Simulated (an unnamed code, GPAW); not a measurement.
# InS (model structure): what the settings do to the optical spectrum, part 2 of 2

Settings are changed, step by step, from a base run on InS (model structure). The cell was made here by substitution or stacking, whether or not such a phase is known. The cell is first relaxed with the unnamed code.

GPAW 26.7.0; DFT, LDA, plane-wave PAW (GPAW data sets), scalar-relativistic, RPA, optical limit.

So far. Step 5 (Dielectric function, RPA): The absorbance of the free sheet, E ∥ x has its highest peak at 5.61 eV.  Step 6 (Broadening, 0.5 eV): The static polarisability goes from 3.67 to 3.63 Å and the strongest peak hardly moves (5.608 to 5.618 eV).

### Step 8. Local-field cutoff, 100 eV

Local fields come from the short-wavelength part of the response; the cutoff sets how many plane waves describe it.

This step: DFT, LDA, plane-wave PAW (GPAW data sets), scalar-relativistic, RPA, optical limit (GPAW 26.7.0).

df.py reads:

```python
from gpaw.response.df import DielectricFunction

df = DielectricFunction('full.gpw', frequencies={'type': 'nonlinear', 'domega0': 0.03, 'omega2': 8},
                        ecut=100,
                        eta=0.1,
                        nbands=64,
                        truncation='2D',
                        txt='df.txt')
for direction in ['z']:
    df.get_polarizability(xc='RPA', direction=direction, filename=f'df_{direction}.csv')
```

Launch:

```bash
$ OMP_NUM_THREADS=1 python df.py
```

Numbers of over 12 decimals in the logs are rounded to 6 here.

Output:

```text
Using integrator: PointIntegrator
NonLinearFrequencyDescriptor(from 0.000 to 34.562 eV, 414 points)
Nonperiodic BCs:  [False False  True]
Using integrator: PointIntegrator
NonLinearFrequencyDescriptor(from 0.000 to 34.562 eV, 414 points)
Nonperiodic BCs:  [False False  True]

Calculating chi0 body with:
    Ground state adapter containing:
    Number of spins: 1
    Number of kpoints: 576
    Number of irreducible kpoints: 61
    Number of completely occupied states: 19
    Number of partially occupied states: 19

    Linear response parametrization:
    q_c: [0.0, 0.0, 0.0]
[...]
Calculating chi0 optical extensions with:
    Ground state adapter containing:
    Number of spins: 1
    Number of kpoints: 576
    Number of irreducible kpoints: 61
    Number of completely occupied states: 19
    Number of partially occupied states: 19

    Linear response parametrization:
    Number of frequency points: 414
    Planewave cutoff: 100.0
    Number of bands: 64
    Number of planewaves: 591
    Broadening (eta): 0.1
Integrating chi0 head and wings.

Symmetries of q_c:
    Direct symmetries (Uq -> q): 6
    Indirect symmetries (TUq -> q): 6
In total 12 allowed symmetries.

61 groups of equivalent kpoints. 89.409722% reduction.

Integral kind: spectral function wings
```

The Im polarisability per area has structure finer than the step of the table below, so its rows give means over 1 eV, whole bins alone (the curve runs from 0 to 17.9 eV). Peaks (eV: height): base run 14.1: 1.41; local-field cutoff, 100 eV 11.4: 0.645, 14.1: 1.42.

The runs together. Table of Im polarisability per area by photon energy; means over each step:

```
photon energy (eV)  base run (Å)  local-field cutoff, 100 eV (Å)
                 1       0.00102                          9.8e-4
                 2       0.00916                         0.00851
                 3        0.0261                          0.0239
                 4        0.0323                          0.0307
                 5        0.0603                          0.0554
                 6         0.109                           0.112
                 7         0.114                           0.115
                 8        0.0761                          0.0778
                 9         0.144                           0.142
                10         0.347                           0.341
                11         0.490                           0.487
                12         0.518                           0.518
                13         0.821                           0.799
                14          1.29                            1.30
                15         0.864                           0.948
                16         0.476                           0.509
                17         0.504                           0.522
```

### Step 9. Scissors of 1.5 eV

A scissors shift moves all empty bands up rigidly, as a cheap stand-in for the quasiparticle correction.

df.py reads:

```python
from gpaw.response.df import DielectricFunction

df = DielectricFunction('full.gpw', frequencies={'type': 'nonlinear', 'domega0': 0.03, 'omega2': 8},
                        ecut=30,
                        eta=0.1,
                        nbands=64,
                        truncation='2D',
                        eshift=1.5,
                        txt='df.txt')
for direction in ['x']:
    df.get_polarizability(xc='RPA', direction=direction, filename=f'df_{direction}.csv')
```

Launch:

```bash
$ OMP_NUM_THREADS=1 python df.py
```

Output:

```text
Using integrator: PointIntegrator
NonLinearFrequencyDescriptor(from 0.000 to 34.562 eV, 414 points)
Nonperiodic BCs:  [False False  True]
Using integrator: PointIntegrator
NonLinearFrequencyDescriptor(from 0.000 to 34.562 eV, 414 points)
Nonperiodic BCs:  [False False  True]

Calculating chi0 body with:
    Ground state adapter containing:
    Number of spins: 1
    Number of kpoints: 576
    Number of irreducible kpoints: 61
    Number of completely occupied states: 19
    Number of partially occupied states: 19

    Linear response parametrization:
    q_c: [0.0, 0.0, 0.0]
[...]
Calculating chi0 optical extensions with:
    Ground state adapter containing:
    Number of spins: 1
    Number of kpoints: 576
    Number of irreducible kpoints: 61
    Number of completely occupied states: 19
    Number of partially occupied states: 19

    Linear response parametrization:
    Number of frequency points: 414
    Planewave cutoff: 30.0
    Number of bands: 64
    Number of planewaves: 97
    Broadening (eta): 0.1
Integrating chi0 head and wings.

Symmetries of q_c:
    Direct symmetries (Uq -> q): 6
    Indirect symmetries (TUq -> q): 6
In total 12 allowed symmetries.

61 groups of equivalent kpoints. 89.409722% reduction.

Integral kind: spectral function wings
```

Numbers from this step:

| Quantity | Value |
| --- | --- |
| static polarisability along x | 2.854 Å |
| strongest absorbance peak | 7.107 eV |
| peak absorbance | 27.78 % |

The runs together. The absorbance of the free sheet by photon energy; read off at these points:

```
photon energy (eV)  base run (%)  scissors of 1.5 eV (%)
              0.00             0                       0
              0.50       0.00574                 0.00222
              1.00        0.0258                 0.00933
              1.50        0.0729                  0.0228
              2.00         0.209                  0.0462
              2.50          1.74                  0.0872
              3.00          4.40                   0.168
              3.50          6.41                   0.386
              4.00          11.9                    2.78
              4.20          16.5                    4.28
              4.50          15.2                    6.46
              4.70          17.2                    8.30
              5.00          14.8                    8.89
              5.50          21.3                    15.6
              5.61          23.4                    20.0
              6.00          18.2                    19.2
              6.50          11.6                    18.5
              7.00          10.4                    25.4
              7.10          9.96                    27.7
              7.50          10.2                    21.7
              8.00          9.05                    14.0
              8.50          9.48                    12.5
              9.00          8.54                    12.1
              9.50          8.28                    10.7
             10.00          7.09                    11.1
             10.50          6.59                   10.00
             11.00          7.04                    9.68
             11.50          5.16                    8.26
             12.00          4.44                    7.66
             12.50          3.28                    8.18
             13.00          2.94                    5.95
             13.50          3.25                    5.11
             14.00          3.11                    3.77
             14.50          2.90                    3.35
             15.00          3.08                    3.70
             15.50          3.29                    3.53
             16.00          3.48                    3.28
             16.50          3.62                    3.50
             17.00          3.82                    3.70
             17.50          3.75                    3.90
```

The static polarisability goes from 3.67 to 2.85 Å and the strongest peak goes from 5.61 to 7.11 eV.

### Step 10. Runs side by side

Missteps, static runs and runs along another axis are left out of this table.

The runs compared:

```
no.                       run  static polarisability along x (Å)  strongest absorbance peak (eV)
  1  dielectric function, RPA                              3.671                           5.608
  2        broadening, 0.5 eV                              3.630                           5.618
  3        scissors of 1.5 eV                              2.854                           7.107
```

### Step 11. Results

```
static polarisability along x : 3.67 Å
strongest absorbance peak     : 5.61 eV
peak absorbance               : 23.5 %
```

What this shows: The static polarisability, missteps apart, moves most in “scissors of 1.5 eV” (-22 %) and “broadening, 0.5 eV” (-1 %). In the base run the highest peak of the absorbance is 23.5 % of normally incident light, at 5.61 eV (E ∥ x, up to 18 eV). Across the runs of step 10 the static polarisability along x runs from 2.85 Å (scissors of 1.5 eV) to 3.67 Å (dielectric function, RPA). Excitons and phonon-assisted transitions are missing; LDA gaps are as a rule too small, which pulls the onset down and the polarisability up. Spin-orbit coupling is left out although heavy atoms are present. The sum runs over mesh points, so small or evenly spaced maxima can still be ripples of the mesh. The curves end at 18 eV, about where the summed bands run out. GPAW gives the polarisability directly, with the Coulomb interaction cut off across the sheet.

[Machine, clock and banner lines and Python warnings are left out of the logs.]

[Logs are printed without paths, hosts, clocks, repeated set-up lines and the standing remarks that a program may print on its own settings, such as how far it seeks lower states.]

[Hosts, paths, dates, database ids (printed as entryN), source tags and the programs' standing remarks are cut or masked in the printed files.]
